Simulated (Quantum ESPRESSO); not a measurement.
# Mo (Im-3m): phonons against volume, part 3 of 6

Which modes of Mo drive its thermal expansion?

Quantum ESPRESSO 7.5; DFT PBEsol, scalar-relativistic, plane waves, GBRV ultrasoft pseudopotentials.

So far. Step 2 (A first coarse run): The start is under -4.2 GPa at this level and looks like a metal on this mesh. Step 3 (Relaxation): After the last step pw.x solved the final cell once more on a basis chosen for it, which moves the energy without moving the atoms.

### 4. Self-consistent run

A tight ground state at this cell gives the energy and pressure of this member.

Input file scf.in:

```
&control
   calculation = 'scf'
   prefix = 'x'
   outdir = './tmp'
   pseudo_dir = './pseudo'
   tprnfor = .true.
   tstress = .true.
/
&system
   ibrav = 0
   nat = 1
   ntyp = 1
   ecutwfc = 40.0
   ecutrho = 240.0
   occupations = 'smearing'
   smearing = 'mv'
   degauss = 0.02
/
&electrons
   conv_thr = 1.0d-12
   mixing_beta = 0.7
   electron_maxstep = 100
/
ATOMIC_SPECIES
 Mo     95.9500  Mo.upf
CELL_PARAMETERS angstrom
    -1.563444494    1.563444494    1.563444494
     1.563444494   -1.563444494    1.563444494
     1.563444494    1.563444494   -1.563444494
ATOMIC_POSITIONS crystal
 Mo     0.000000000   0.000000000   0.000000000
K_POINTS automatic
 16 16 16 0 0 0
```

Command:

```
$ OMP_NUM_THREADS=1 mpirun -n 8 pw.x -nk 8 -in scf.in > scf.out
```

Output:

```text
[banner, memory and clock lines left out]
Program PWSCF v.7.5

     Message from routine setup:
     using ibrav=0 with symmetry is DISCOURAGED, use correct ibrav instead

     G-vector sticks info

     bravais-lattice index     =            0
     lattice parameter (alat)  =       5.1173  a.u.
     unit-cell volume          =     103.1583 (a.u.)^3
     number of atoms/cell      =            1
     number of atomic types    =            1
     number of electrons       =        14.00
     number of Kohn-Sham states=           11
     kinetic-energy cutoff     =      40.0000  Ry
     charge density cutoff     =     240.0000  Ry
     scf convergence threshold =      1.0E-12
     mixing beta               =       0.7000
     number of iterations used =            8  plain     mixing
     Exchange-correlation= SLA  PW   PSX  PSC
                           (   1   4  10   8   0   0   0)

     celldm(1)=   5.117313  celldm(2)=   0.000000  celldm(3)=   0.000000
     celldm(4)=   0.000000  celldm(5)=   0.000000  celldm(6)=   0.000000

     crystal axes: (cart. coord. in units of alat)
               a(1) = (  -0.577350   0.577350   0.577350 )
               a(2) = (   0.577350  -0.577350   0.577350 )
               a(3) = (   0.577350   0.577350  -0.577350 )

     reciprocal axes: (cart. coord. in units 2 pi/alat)
               b(1) = ( -0.000000  0.866025  0.866025 )
               b(2) = (  0.866025 -0.000000  0.866025 )
               b(3) = (  0.866025  0.866025  0.000000 )

     PseudoPot. # 1 for Mo read from file:
     ./pseudo/Mo.upf
     Pseudo is Ultrasoft + core correction, Zval = 14.0
     Using radial grid of  889 points,  6 beta functions with:
                l(1) =   0
                l(2) =   0
                l(3) =   1
                l(4) =   1
                l(5) =   2
                l(6) =   2
     Q(r) pseudized with  6 coefficients,  rinner =    1.000   1.000   1.000
                                                       1.000   1.000

     atomic species   valence    mass     pseudopotential
     Mo               14.00    95.95000     Mo( 1.00)

     48 Sym. Ops., with inversion, found

   Cartesian axes

     site n.     atom                  positions (alat units)
         1        Mo     tau(   1) = (   0.0000000   0.0000000   0.0000000  )

     number of k points=   145  Marzari-Vanderbilt smearing, width (Ry)=  0.0200

     Number of k-points >= 100: set verbosity='high' to print them.

     Dense  grid:     6531 G-vectors     FFT dimensions: (  25,  25,  25)

     Smooth grid:     3511 G-vectors     FFT dimensions: (  24,  24,  24)

     Check: negative core charge=   -0.000004

     Initial potential from superposition of free atoms

     starting charge      13.9990, renormalised to      14.0000
     Starting wfcs are   13 randomized atomic wfcs

     per-process dynamical memory:    10.8 Mb

     Self-consistent Calculation

     iteration #  1     ecut=    40.00 Ry     beta= 0.70
     Davidson diagonalization with overlap
     ethr =  1.00E-02,  avg # of iterations =  3.0

     Threshold (ethr) on eigenvalues was too large:
     Diagonalizing with lowered threshold

     Davidson diagonalization with overlap
     ethr =  2.78E-04,  avg # of iterations =  2.3

     negative rho (up, down):  1.849E-05 0.000E+00

     total energy              =    -139.32837070 Ry
     estimated scf accuracy    <       0.04090087 Ry

     iteration #  2     ecut=    40.00 Ry     beta= 0.70
     Davidson diagonalization with overlap
     ethr =  2.92E-04,  avg # of iterations =  2.0

     negative rho (up, down):  1.058E-05 0.000E+00

     total energy              =    -139.33936315 Ry
     estimated scf accuracy    <       0.00438881 Ry

     iteration #  3     ecut=    40.00 Ry     beta= 0.70
     Davidson diagonalization with overlap
     ethr =  3.13E-05,  avg # of iterations =  2.7

     negative rho (up, down):  1.171E-05 0.000E+00

     total energy              =    -139.34006540 Ry
     estimated scf accuracy    <       0.00007936 Ry

     iteration #  4     ecut=    40.00 Ry     beta= 0.70
     Davidson diagonalization with overlap
     ethr =  5.67E-07,  avg # of iterations =  3.7

     negative rho (up, down):  1.248E-05 0.000E+00

     total energy              =    -139.34007651 Ry
     estimated scf accuracy    <       0.00000894 Ry

     iteration #  5     ecut=    40.00 Ry     beta= 0.70
     Davidson diagonalization with overlap
     ethr =  6.39E-08,  avg # of iterations =  2.0

     negative rho (up, down):  1.260E-05 0.000E+00

     total energy              =    -139.34007853 Ry
     estimated scf accuracy    <          9.1E-09 Ry

     iteration #  6     ecut=    40.00 Ry     beta= 0.70
     Davidson diagonalization with overlap
     ethr =  6.50E-11,  avg # of iterations =  4.1

     negative rho (up, down):  1.258E-05 0.000E+00

     total energy              =    -139.34007855 Ry
     estimated scf accuracy    <          2.5E-10 Ry

     iteration #  7     ecut=    40.00 Ry     beta= 0.70
     Davidson diagonalization with overlap
     ethr =  1.79E-12,  avg # of iterations =  2.4

     negative rho (up, down):  1.257E-05 0.000E+00

     total energy              =    -139.34007855 Ry
     estimated scf accuracy    <          1.5E-10 Ry

     iteration #  8     ecut=    40.00 Ry     beta= 0.70
     Davidson diagonalization with overlap
     ethr =  1.07E-12,  avg # of iterations =  2.1

     negative rho (up, down):  1.258E-05 0.000E+00

     total energy              =    -139.34007855 Ry
     estimated scf accuracy    <          1.3E-11 Ry

     iteration #  9     ecut=    40.00 Ry     beta= 0.70
     Davidson diagonalization with overlap
     ethr =  1.00E-13,  avg # of iterations =  1.2

     negative rho (up, down):  1.258E-05 0.000E+00

     End of self-consistent calculation

     Number of k-points >= 100: set verbosity='high' to print the bands.

     the Fermi energy is    21.8013 ev

!    total energy              =    -139.34007855 Ry
     estimated scf accuracy    <          4.7E-13 Ry
     smearing contrib. (-TS)   =      -0.00010140 Ry
     internal energy E=F+TS    =    -139.33997715 Ry

     The total energy is F=E-TS. E is the sum of the following terms:
     one-electron contribution =     -16.68412681 Ry
     hartree contribution      =      17.30530097 Ry
     xc contribution           =     -19.24798074 Ry
     ewald contribution        =    -120.71317057 Ry

     convergence has been achieved in   9 iterations

     negative rho (up, down):  1.258E-05 0.000E+00

     Forces acting on atoms (cartesian axes, Ry/au):

     atom    1 type  1   force =     0.00000000    0.00000000    0.00000000

     Total force =     0.000000     Total SCF correction =     0.000000

     Computing stress (Cartesian axis) and pressure

     negative rho (up, down):  1.258E-05 0.000E+00
          total   stress  (Ry/bohr**3)                   (kbar)     P=        0.47
   0.00000321  -0.00000000   0.00000000            0.47       -0.00        0.00
  -0.00000000   0.00000321   0.00000000           -0.00        0.47        0.00
   0.00000000  -0.00000000   0.00000321            0.00       -0.00        0.47

     XML data file, charge density, pseudopotentials, collected wavefunctions
```

Wall time 3 s (8 MPI ranks of Arm Neoverse V1, shared host).

This step gave:

| Item | Value |
| --- | --- |
| pressure | 0.04700 GPa |

On a basis chosen for the relaxed cell the pressure is 0.047 GPa, small enough for phonons.

[end of part 3 of 6]

[Logs are printed without paths, hosts, clocks, repeated set-up lines and the standing remarks that a program may print on its own settings, such as how far it seeks lower states.]

[Hosts, paths, dates, database ids (printed as entryN), source tags and the programs' standing remarks are cut or masked in the printed files.]

[A step with changed settings may run another functional than the one named; its input shows which.]

[Pressures of single members of a volume series are the stress at the run's cutoff; with an incomplete basis they can lie off −dE/dV of the same runs, and they are not shown converged.]
